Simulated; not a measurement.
# Lu_Sr-I_O (+1) in a 54-atom cell of SrO (Fm-3m)

How does the lattice of SrO (Fm-3m) respond to Lu_Sr-I_O at charge +1, and which states lie at the filling edge? The model is a cell of 54 host atoms with 1 Sr and 1 O taken out and 1 Lu and 1 I put in.

Calculated with an electronic-structure code; plane-wave PAW DFT, r2SCAN; relaxation and single points of a defect supercell at fixed charge in a uniform background.

### 1. Starting point

The cell holds 54 atoms: 26 Sr, 26 O, 1 Lu and 1 I. Its edges and angles: a = 10.947 Å, b = 10.947 Å, c = 10.947 Å, α = 60.0°, β = 60.0°, γ = 60.0°. It derives from SrO (space group Fm-3m). Nearest the centre at fractional (0.417, 0.583, 0.583): Lu27 at 1.29 Å, I36 at 1.29 Å, O34 at 2.88 Å, O30 at 2.88 Å, Sr15 at 2.88 Å, Sr11 at 2.88 Å, O52 at 2.88 Å, O48 at 2.88 Å. The cell carries charge +1.

Coordinates:

```xyz
54
Lattice="0.0000 7.7404 7.7404 7.7404 0.0000 7.7404 7.7404 7.7404 0.0000" Properties=species:S:1:pos:R:3 pbc="T T T"
Sr    2.5801    2.5801    2.5801
O     0.0000    0.0000    0.0000
Sr    5.1603    5.1603    2.5801
O     2.5801    2.5801    0.0000
Sr    7.7404    7.7404    2.5801
O     5.1603    5.1603    0.0000
Sr    5.1603    2.5801    5.1603
O     2.5801    0.0000    2.5801
Sr    7.7404    5.1603    5.1603
O     5.1603    2.5801    2.5801
Sr   10.3205    7.7404    5.1603
O     7.7404    5.1603    2.5801
Sr    7.7404    2.5801    7.7404
O     5.1603    0.0000    5.1603
Sr   10.3205    5.1603    7.7404
O     7.7404    2.5801    5.1603
Sr   12.9007    7.7404    7.7404
O    10.3205    5.1603    5.1603
Sr    2.5801    5.1603    5.1603
O     0.0000    2.5801    2.5801
Sr    5.1603    7.7404    5.1603
O     2.5801    5.1603    2.5801
Sr    7.7404   10.3205    5.1603
O     5.1603    7.7404    2.5801
Sr    5.1603    5.1603    7.7404
O     2.5801    2.5801    5.1603
Lu    7.7404    7.7404    7.7404
O     5.1603    5.1603    5.1603
Sr   10.3205   10.3205    7.7404
O     7.7404    7.7404    5.1603
Sr    7.7404    5.1603   10.3205
O     5.1603    2.5801    7.7404
Sr   10.3205    7.7404   10.3205
O     7.7404    5.1603    7.7404
Sr   12.9007   10.3205   10.3205
I    10.3205    7.7404    7.7404
Sr    2.5801    7.7404    7.7404
O     0.0000    5.1603    5.1603
Sr    5.1603   10.3205    7.7404
O     2.5801    7.7404    5.1603
Sr    7.7404   12.9007    7.7404
O     5.1603   10.3205    5.1603
Sr    5.1603    7.7404   10.3205
O     2.5801    5.1603    7.7404
Sr    7.7404   10.3205   10.3205
O     5.1603    7.7404    7.7404
Sr   10.3205   12.9007   10.3205
O     7.7404   10.3205    7.7404
Sr    7.7404    7.7404   12.9007
O     5.1603    5.1603   10.3205
Sr   10.3205   10.3205   12.9007
O     7.7404    7.7404   10.3205
Sr   12.9007   12.9007   12.9007
O    10.3205   10.3205   10.3205
```

Known beforehand: the electronic dielectric constant, 3.86, and the static one, 21.43, computed on the host (DFPT, PBEsol, on the r2SCAN cell), and a cell off the functional's own equilibrium shifts the ionic part.

The cell's shortest repeat is 10.9 Å.

The total moment is held at 1 μB.

### 2. Geometry, r2SCAN

Random displacements of about 0.05 Å break the site symmetry at the start, so that the relaxation can reach a distorted minimum if there is one. Forces are taken at one point at (¼, ¼, ¼). The cell holds 1 electron fewer than the neutral one, with a uniform background that keeps it neutral on the whole. The electron count is odd, so at least one spin is unpaired; this run locks the moment at 1 μB.

File qp1_M1.relax/input.yaml:

```yaml
crystal:
  lattice:
    - [0.0, 2.58013597, 2.58013597]
    - [2.58013597, 0.0, 2.58013597]
    - [2.58013597, 2.58013597, 0.0]
  atoms:
    - { symbol: Sr, position: [0.5, 0.5, 0.5] }
    - { symbol: O, position: [0.0, 0.0, 0.0] }
  supercell: [3, 3, 3]
  defects:
    - { substitution: { at: 26, symbol: Lu } }
    - { substitution: { at: 35, symbol: I } }
total_charge: 1
basis:
  ecutwfc: 500
  xc_grid: 2
hamiltonian:
  xc: r2scan
  pseudopotentials: { kind: paw, paw: { folder: soft_1 } }
kpoints:
  mp_grid: { grid: [1, 1, 1], shift: [0.25, 0.25, 0.25] }
magnetization:
  spin_polarized: true
  initial_magnetization: 1
  spin_locking: { lock_magnetization: hard }
scf:
  occupations: { method: fixed }
  max_iter: 60
output:
  forces: true
  charged_corrections:
    epsilon: 3.86
    static_epsilon: 21.43
    defect_position: [0.416667, 0.583333, 0.583333]
relax:
  f_tol: 0.02
  max_steps: 80
  random_displacement: { amplitude: 0.05, seed: 6294 }
checkpoint:
  write: "../qp1_M1.relax.run"
  compress: false
  write_wavefunctions: true
  write_every: 100000
```

On the command line:

```
> dft run input.yaml --threads 4 --pin off --max-ram 15073MiB --backend cpu --events-out ev --progress --plain --runs-dir out
```

Numbers of over 12 decimals in the logs are rounded to 6 here.

The program printed:

```text
[... repeated set-up lines and file paths are left out, and long positions are rounded to six places ...]
Warning: This run holds its total moment fixed (magnetization.spin_locking.lock_magnetization: hard) and mixes its density by anderson or broyden (scf.mixing.algorithm, typed or taken by auto). [...]
Engine: dft, aarch64-unknown-linux-gnu
Pseudopotentials: kind: paw
Pseudopotential: Sr, paw, valence charge 10, recommended cutoff 500 eV (meta_gga), soft_1/Sr.paw
Pseudopotential: O, paw, valence charge 6, recommended cutoff 500 eV (meta_gga), soft_1/O.paw
Pseudopotential: Lu, paw, valence charge 25, recommended cutoff 500 eV (meta_gga), soft_1/Lu.paw
Pseudopotential: I, paw, valence charge 17, recommended cutoff 500 eV (meta_gga), soft_1/I.paw
Functional definition: r2SCAN
  parameter k0 = 0.174
  parameter k1 = 0.065
  parameter a1 = 4.9479
  exchange = r2scan_x(k0 = k0, k1 = k1, a1 = a1)
  correlation = r2scan_c
Crystal: 54 atoms, lattice volume = 927.516 Å³
Basis set: ecut = 500 eV, 23505 PW (Γ), exchange–correlation on 160×160×160 points (8 copies of the dense FFT grid, shifted against one another)
Bands: 283, of which v1, the nominal top of the filled ones, is band 229 counted from 1 (228 counted from 0)
Symmetry: 1 space group operations
k-points: 1
Non-local potential: Sr, projectors of the file, l = 0: 3, l = 1: 2, l = 2: 2
Non-local potential: O, projectors of the file, l = 0: 2, l = 1: 2, l = 2: 1
Non-local potential: Lu, projectors of the file, l = 0: 3, l = 1: 2, l = 2: 2, l = 3: 3
Non-local potential: I, projectors of the file, l = 0: 2, l = 1: 2, l = 2: 2, l = 3: 1
PAW form: soft (Blöchl's): semilocal exchange-correlation on the pseudo side does not see the compensation charge
PAW frozen core: Sr, regenerated for the run's functional (the file was generated under x = pbe(κ = 0.804, μ = 0.219515), c = pbe(β = 0.066725))
PAW frozen core: O, regenerated for the run's functional (the file was generated under x = pbe(κ = 0.804, μ = 0.219515), c = pbe(β = 0.066725))
PAW frozen core: Lu, regenerated for the run's functional (the file was generated under x = pbe(κ = 0.804, μ = 0.219515), c = pbe(β = 0.066725))
PAW frozen core: I, regenerated for the run's functional (the file was generated under x = pbe(κ = 0.804, μ = 0.219515), c = pbe(β = 0.066725))
PAW one-centre angular grid: Sr, 302 points (default); XC on 160 Gauss nodes
PAW one-centre angular grid: O, 302 points (default); XC on 160 Gauss nodes
PAW one-centre angular grid: Lu, 974 points (default); XC on 160 Gauss nodes
PAW one-centre angular grid: I, 590 points (default); XC on 160 Gauss nodes
Initial density: superposition of atomic densities (chi_scale 0.1, normalization cell, long waves kept (reshape's long-wave potential 0.06 eV rms))
Starting moments: Σ|m| = 1 μB on 54 of 54 sites
Initial wavefunctions: pseudopotential atomic-orbital guess
Functional: x = r2scan, c = r2scan; τ floored in thin density (d = 2e-4 eV/Å³)
SCF iter   1: F=—  HF=-129582.255722 eV  |F-HF|=—  |Δ(HF+E_count)|=         —  Δρ=3.92e-2 (↑3.92e-2 ↓3.85e-2)  dr2=4.77e1  dr2_τ=5.63e-1  dr2_m=4.64e-2  M=1.000 μB ∫|m|=1.042 μB  β_m=1.20  ethr=3.10e-3  ⟨swp⟩=7.0  Hψ=2200  notcnv=0  defer=102
preconditioner: auto → Resta (q_TF=auto, 2.425 Å⁻¹)  ε∞=3.4  [insulator: Δε(μ)=0.013 eV  Ē_g=15.415 eV  n_scr=228 (ndim 8)  ℏωp=24.0 eV  f_vac=0.000  ε∞_Penn≈3.4]
spin=Collinear: Resta preconditioning applied to the charge; magnetization (m = ρ↑ − ρ↓) channel mixes plain (no charge-response kernel on spin).
SCF iter   2: F=—  HF=-129578.227896 eV  |F-HF|=—  |Δ(HF+E_count)|=    4.03e0  Δρ=1.73e-2 (↑1.70e-2 ↓1.73e-2)  dr2=1.19e1  dr2_τ=1.79e-1  dr2_m=3.28e-3  M=1.000 μB ∫|m|=1.223 μB  β_m=1.20  ethr=3.10e-3  ⟨swp⟩=3.5  Hψ=1090  notcnv=0  defer=104  κ⁻¹=1.0e0(r=1)
SCF iter   3: F=—  HF=-129578.017764 eV  |F-HF|=—  |Δ(HF+E_count)|=   2.10e-1  Δρ=1.09e-2 (↑1.09e-2 ↓1.07e-2)  dr2=5.37e0  dr2_τ=3.69e-2  dr2_m=1.01e-3  M=1.000 μB ∫|m|=1.171 μB  β_m=1.20  ethr=2.61e-3  ⟨swp⟩=3.0  Hψ=646  notcnv=0  defer=104  κ⁻¹=4.4e-2(r=2)
SCF iter   4: F=—  HF=-129578.932952 eV  |F-HF|=—  |Δ(HF+E_count)|=   9.15e-1  Δρ=3.97e-3 (↑3.95e-3 ↓3.97e-3)  dr2=5.98e-1  dr2_τ=7.38e-3  dr2_m=1.71e-3  M=1.000 μB ∫|m|=1.152 μB  β_m=1.20  ethr=1.18e-3  ⟨swp⟩=4.0  Hψ=1084  notcnv=0  defer=105  κ⁻¹=1.0e-2(r=3)
SCF iter   5: F=—  HF=-129579.080047 eV  |F-HF|=—  |Δ(HF+E_count)|=   1.47e-1  Δρ=2.52e-3 (↑2.51e-3 ↓2.52e-3)  dr2=1.85e-1  dr2_τ=2.38e-3  dr2_m=2.77e-4  M=1.000 μB ∫|m|=1.132 μB  β_m=1.20  ethr=1.31e-4  ⟨swp⟩=3.0  Hψ=1077  notcnv=0  defer=105  κ⁻¹=1.3e-3(r=4)
SCF iter   6: F=—  HF=-129579.130358 eV  |F-HF|=—  |Δ(HF+E_count)|=   5.03e-2  Δρ=1.12e-3 (↑1.12e-3 ↓8.45e-4)  dr2=2.97e-2  dr2_τ=3.19e-4  dr2_m=5.55e-4  M=1.000 μB ∫|m|=1.129 μB  β_m=1.20  ethr=4.05e-5  ⟨swp⟩=4.5  Hψ=945  notcnv=0  defer=105  κ⁻¹=2.4e-4(r=5)
SCF iter   7: F=—  HF=-129579.135237 eV  |F-HF|=—  |Δ(HF+E_count)|=   4.88e-3  Δρ=7.93e-4 (↑7.93e-4 ↓5.59e-4)  dr2=2.02e-2  dr2_τ=8.72e-5  dr2_m=2.06e-4  M=1.000 μB ∫|m|=1.124 μB  β_m=1.20  ethr=6.50e-6  ⟨swp⟩=4.0  Hψ=943  notcnv=0  defer=105  κ⁻¹=6.4e-5(r=6)
SCF iter   8: F=—  HF=-129579.137609 eV  |F-HF|=—  |Δ(HF+E_count)|=   2.37e-3  Δρ=6.80e-4 (↑6.80e-4 ↓4.78e-4)  dr2=1.66e-2  dr2_τ=4.68e-5  dr2_m=1.15e-4  M=1.000 μB ∫|m|=1.124 μB  β_m=1.20  ethr=4.42e-6  ⟨swp⟩=4.0  Hψ=1031  notcnv=0  defer=105  κ⁻¹=1.2e-5(r=7)
SCF iter   9: F=—  HF=-129579.138868 eV  |F-HF|=—  |Δ(HF+E_count)|=   1.26e-3  Δρ=4.73e-4 (↑4.73e-4 ↓3.92e-4)  dr2=9.51e-3  dr2_τ=3.08e-5  dr2_m=3.69e-5  M=1.000 μB ∫|m|=1.123 μB  β_m=1.20  ethr=3.63e-6  ⟨swp⟩=4.5  Hψ=1257  notcnv=0  defer=105  κ⁻¹=7.7e-6(r=8)
SCF iter  10: F=—  HF=-129579.140418 eV  |F-HF|=—  |Δ(HF+E_count)|=   1.55e-3  Δρ=2.00e-4 (↑1.69e-4 ↓2.00e-4)  dr2=1.31e-3  dr2_τ=1.35e-5  dr2_m=2.70e-5  M=1.000 μB ∫|m|=1.122 μB  β_m=1.20  ethr=2.08e-6  ⟨swp⟩=4.5  Hψ=1421  notcnv=0  defer=105  κ⁻¹=2.8e-5(r=8)
SCF iter  11: F=—  HF=-129579.140772 eV  |F-HF|=—  |Δ(HF+E_count)|=   3.55e-4  Δρ=1.11e-4 (↑1.00e-4 ↓1.11e-4)  dr2=2.47e-4  dr2_τ=4.43e-6  dr2_m=1.37e-5  M=1.000 μB ∫|m|=1.122 μB  β_m=1.20  ethr=2.87e-7  ⟨swp⟩=2.5  Hψ=1020  notcnv=0  defer=105  κ⁻¹=3.6e-5(r=8)
SCF iter  12: F=—  HF=-129579.140884 eV  |F-HF|=—  |Δ(HF+E_count)|=   1.11e-4  Δρ=8.65e-5 (↑8.65e-5 ↓4.90e-5)  dr2=1.13e-4  dr2_τ=1.24e-6  dr2_m=9.31e-6  M=1.000 μB ∫|m|=1.123 μB  β_m=1.20  ethr=5.40e-8  ⟨swp⟩=3.5  Hψ=1023  notcnv=0  defer=105  κ⁻¹=1.3e-4(r=8)
[...]
SCF iter   2: F=—  HF=-129586.108860 eV  |F-HF|=—  |Δ(HF+E_count)|=   4.06e-4  Δρ=5.64e-5 (↑5.64e-5 ↓5.58e-5)  dr2=1.12e-4  dr2_τ=1.12e-6  dr2_m=6.22e-8  M=1.000 μB ∫|m|=1.157 μB  β_m=1.20  ethr=6.65e-8  ⟨swp⟩=2.0  Hψ=1069  notcnv=0  defer=105  κ⁻¹=1.0e0(r=1)
SCF iter   3: F=—  HF=-129586.108848 eV  |F-HF|=—  |Δ(HF+E_count)|=   1.21e-5  Δρ=3.07e-5 (↑3.06e-5 ↓3.07e-5)  dr2=3.03e-5  dr2_τ=3.31e-7  dr2_m=2.81e-9  M=1.000 μB ∫|m|=1.157 μB  β_m=1.20  ethr=2.46e-8  ⟨swp⟩=2.0  Hψ=858  notcnv=0  defer=105  κ⁻¹=4.3e-2(r=2)
SCF iter   4: F=—  HF=-129586.110595 eV  |F-HF|=—  |Δ(HF+E_count)|=   1.75e-3  Δρ=1.44e-5 (↑1.39e-5 ↓1.44e-5)  dr2=4.73e-6  dr2_τ=5.93e-8  dr2_m=1.43e-8  M=1.000 μB ∫|m|=1.157 μB  β_m=1.20  ethr=6.63e-9  ⟨swp⟩=2.0  Hψ=922  notcnv=0  defer=105  κ⁻¹=1.8e-3(r=3)
SCF iter   5: F=—  HF=-129586.110595 eV  |F-HF|=—  |Δ(HF+E_count)|=   5.13e-7  Δρ=6.13e-6 (↑6.09e-6 ↓6.13e-6)  dr2=8.97e-7  dr2_τ=1.17e-8  dr2_m=1.34e-9  M=1.000 μB ∫|m|=1.157 μB  β_m=1.20  ethr=1.03e-9  ⟨swp⟩=2.0  Hψ=867  notcnv=0  defer=105  κ⁻¹=4.3e-4(r=4)
SCF iter   6: F=—  HF=-129586.110595 eV  |F-HF|=—  |Δ(HF+E_count)|=   4.73e-8  Δρ=1.78e-6 (↑1.70e-6 ↓1.78e-6)  dr2=1.06e-7  dr2_τ=1.55e-9  dr2_m=1.17e-9  M=1.000 μB ∫|m|=1.157 μB  β_m=1.20  ethr=1.96e-10  ⟨swp⟩=2.5  Hψ=920  notcnv=0  defer=105  κ⁻¹=8.3e-5(r=5)
SCF iter   7: F=-129586.110596 eV  HF=-129586.110596 eV  |F-HF|=2.33e-9  |Δ(HF+E_count)|=   1.28e-8  Δρ=1.08e-6 (↑1.08e-6 ↓1.03e-6)  dr2=3.41e-8  dr2_τ=4.69e-10  dr2_m=3.67e-10  M=1.000 μB ∫|m|=1.157 μB  ethr=2.19e-11  ⟨swp⟩=4.5  Hψ=1946  notcnv=0
SCF 8 converged in 7 iterations: F = -129586.110596 eV  dr2 = 3.41e-8
relax step   8: F+E_penalty+E_count = -129586.11059551 eV  Δ(F+E_penalty+E_count) = -3.315e-4 eV  max|allowed force component| = 6.495e-3 eV/Å  Δτ_max = 0.0029 Å  (7 SCF iters, accepted)
NSCF: frozen V_eff on 1 k-points
the band table was solved once a step of the walk had ended and its energy, with any forces and stress, was formed, with the checks that follow a solve (2965 applications of the Hamiltonian). They found nothing against the state; [...]
iter 1 solved again at ethr=7.47e-12 eV; its pass at ethr=3.10e-3 eV (dr2=3.42e-8 eV) is discarded
SCF iter   1: F=—  HF=-129586.110596 eV  |F-HF|=—  |Δ(HF+E_count)|=         —  Δρ=1.08e-6 (↑1.08e-6 ↓1.03e-6)  dr2=3.41e-8  dr2_τ=4.69e-10  dr2_m=3.67e-10  M=1.000 μB ∫|m|=1.157 μB  β_m=1.20  ethr=7.47e-12  ⟨swp⟩=2.0  Hψ=1643  notcnv=0
SCF iter   2: F=-129586.110596 eV  HF=-129586.110596 eV  |F-HF|=3.20e-9  |Δ(HF+E_count)|=   3.14e-9  Δρ=7.91e-7 (↑7.83e-7 ↓7.91e-7)  dr2=2.03e-8  dr2_τ=2.52e-10  dr2_m=2.00e-11  M=1.000 μB ∫|m|=1.157 μB  ethr=7.45e-12  ⟨swp⟩=3.0  Hψ=1357  notcnv=0
SCF 9 converged in 2 iterations: F = -129586.110596 eV  dr2 = 2.03e-8
NSCF: frozen V_eff on 1 k-points
the band table was solved once a step of the walk had ended and its energy, with any forces and stress, was formed, with the checks that follow a solve (1994 applications of the Hamiltonian). They found nothing against the state; [...]
SCF converged after 2 iterations
Stability not checked: this state was not tested for a lower state beside it, because the mixer in use, unlike msr1, does not test its closes by its own steps (another_mixer; see scf.mixing.algorithm and scf.lower_state_search)
Magnetization: 1.0000 μB (229.0000 up, 228.0000 down)
Absolute magnetization: 1.1518 μB (∫|ρ↑−ρ↓|, with the PAW one-centre terms)
Spin contamination: 0.0004 ħ² per cell (⟨S²⟩ above its minimum at these occupations)
Per-site moments (μB) at R_I (Å): [(0.00883111, 1.056023), (-0.00189204, 0.977572), (0.00831005, 1.065522), [... 51 left out ...]
Free energy (F): -129586.110596 eV
Harris-Foulkes:  -129586.110596 eV  (|F-HF|=3.20e-9)
Internal energy: -129586.110596 eV  (E = F + TS)
E sigma→0 (E₀):  -129586.110596 eV
Fermi energy:    12.055155 (↑ 12.055155, ↓ 8.000613) eV
--- Per-component energies (eV) ---
  E_band       = -2099.530671
  E_kinetic    = 11133.959186
  E_local      = -34162.146911  (includes V_loc(G=0)·N_el)
  E_nonlocal   = 8177.637489
  E_hartree    = 11119.445899
  E_xc         = -6496.357041
  E_vxc        = -7573.985450  (∫ρ·V_xc dr)
  E_paw        = -87018.823634  (= ΣΔE_a)
  E_vpaw       = -2346.725882  (= ΣTr[D̂ρ^β])
  E_aug_tail   = 0.006237  (compensation charges beyond the density's cutoff)
  E_vtau       = 432.835877  (kinetic-family band-sum trace: ∫τ·v_τ [+ j·A + Jᵃ·Aᵃ] dr)
  E_ewald      = -32335.950606
  E_core_change = -3.881215  (= ΣΔE_core)
  E_smearing   = -0.000000  (= −TS)
  E_closure    = -0.000000  (closes the sum)
  E_deformation_potential = 19.025770  (in the stress; not in F)
  Σ components = -129586.110596   (vs F -129586.110596, Δ=0.00e0)
--- Forces (eV/Å), atoms counted from 1 ---
  atom   1  Sr     0.00029266    -0.00032465     0.00071549
  atom   2  O     -0.00248442    -0.00190315     0.00429815
  [... 8 atoms left out ...]
  atom  11  Sr     0.00240207    -0.00367000    -0.00146051
  [... 3 atoms left out ...]
  atom  15  Sr     0.00160416    -0.00266218    -0.00016160
  [... 11 atoms left out ...]
  atom  27  Lu    -0.00670164     0.00132524    -0.00536408
  [... 1 atom left out ...]
  atom  29  Sr     0.00018573     0.00266065    -0.00012446
  atom  30  O      0.00080708    -0.00024678     0.00320039
  [... 2 atoms left out ...]
  atom  33  Sr     0.00338372    -0.00220024     0.00069979
  atom  34  O     -0.00190412     0.00395080     0.00240456
  [... 1 atom left out ...]
  atom  36  I     -0.00406925     0.00062535    -0.00024264
  [... 11 atoms left out ...]
  atom  48  O      0.00003341    -0.00510820     0.00237526
  [... 3 atoms left out ...]
  atom  52  O      0.00028956    -0.00008951     0.00260447
  [... 2 atoms left out ...]
  max |Σ_I F_I| component: 9.35e-3 eV/Å
--- Charged-cell corrections in eV (Makov–Payne, q = +1.000 e, ε = 21.430) ---
  F (periodic)     = -129586.110596  (uncorrected; the corrections below are reported, never added to it)
  E_corr1          = +0.099502  (monopole, q²α_M/2εL)
  F Makov-Payne    = -129586.011093  (F + E_corr1; no measured alignment; for a localised charge, not one spread in a band: unchecked)
  no potential alignment in this run, which stands beside a crystal: run the host's input off dft write-host-input, and read the two finished runs by dft place-levels (neither reads a slab, a wire or a sheet, whose cell leaves a vacuum)
--- Band table (eV) ---
  k-point 0 ↑: bands = ["-46.8774", "-37.2315", "-37.2185", "-37.2034", [... 275 left out ...] "15.8947", "15.9732", "16.0731", "16.1538"]
  k-point 0 ↓: bands = ["-46.8681", "-37.2322", "-37.2186", "-37.2036", [... 275 left out ...] "15.9315", "16.0012", "16.0951", "16.2015"]
--- Relaxed structure (8 steps of the walk, 8 accepted, 0 SCFs on fresh bases) ---
  F+E_penalty+E_count = -129586.11059551 eV   max|allowed force component| = 6.495e-3 eV/Å
  atoms:
    - { symbol: Sr, position: [0.167970, 0.166802, 0.166520] }
    - { symbol: O, position: [-0.005764, 0.005145, 0.005207] }
    [... 8 atoms left out ...]
    - { symbol: Sr, position: [0.144275, 0.480589, 0.855962] }
    [... 3 atoms left out ...]
    - { symbol: Sr, position: [0.144188, 0.856095, 0.480516] }
    [... 11 atoms left out ...]
    - { symbol: Lu, position: [0.519747, 0.479983, 0.479611] }
    [... 1 atom left out ...]
    - { symbol: Sr, position: [0.517683, 0.480486, 0.856111] }
    - { symbol: O, position: [0.352899, 0.347004, 0.645600] }
    [... 2 atoms left out ...]
    - { symbol: Sr, position: [0.517826, 0.856198, 0.480199] }
    - { symbol: O, position: [0.352842, 0.645798, 0.346852] }
    [... 1 atom left out ...]
    - { symbol: I, position: [0.336730, 0.662772, 0.662569] }
    [... 11 atoms left out ...]
    - { symbol: O, position: [0.653193, 0.346851, 0.645587] }
    [... 3 atoms left out ...]
    - { symbol: O, position: [0.652974, 0.645588, 0.346904] }
    [... 2 atoms left out ...]
```

Run time: 7.6 min. Hardware: 4 threads of Arm Neoverse V2, shared host; peak memory 4.1 GiB; 30 min of CPU time.

Relaxation path:

```tsv
step	energy less that of the first step (eV)	largest force component (eV/Å)
1	0.0000	7.9202
2	-4.8395	2.7880
3	-6.3757	2.4697
4	-6.8622	0.5827
5	-6.9488	0.2269
6	-6.9650	0.0880
7	-6.9693	0.0210
8	-6.9696	0.0065
```

The atoms that moved most (Å, from the sites as typed, ahead of the random displacement, the mean shift of all atoms taken out):

```tsv
atom	dx	dy	dz	length
Sr11	0.024	0.007	-0.320	0.321
Sr15	0.025	-0.319	0.006	0.320
Sr29	0.025	0.319	-0.010	0.320
Sr33	0.023	-0.010	0.319	0.320
Lu27	-0.313	0.001	0.002	0.313
Sr17	0.290	-0.002	-0.001	0.290
O52	-0.059	0.005	-0.265	0.272
O48	-0.059	-0.262	0.004	0.269
```

The largest force component ends at 0.0065 eV/Å, within the tolerance of 0.02 eV/Å. The energy fell by 6.97 eV, counted from the randomly displaced start.

Neighbours of the ideal centre at the end:

```tsv
atom	distance (Å)
I36	1.228
Lu27	1.603
O52	2.675
O48	2.677
O30	2.685
O34	2.687
Sr29	3.178
Sr33	3.179
Sr11	3.188
Sr15	3.189
```

[end of part 1 of 2]

[Logs are printed without paths, hosts, clocks, repeated set-up lines and the standing remarks that a program may print on its own settings, such as how far it seeks lower states.]

[Hosts, paths, dates, database ids (printed as entryN), source tags and the programs' standing remarks are cut or masked in the printed files.]

[A defect's name tells the site on which it was built; relaxed atoms can leave that site.]

[For some hosts the program warned that the k-mesh of the response run may be too coarse for force constants and the static dielectric constant; such warnings are not shown here.]
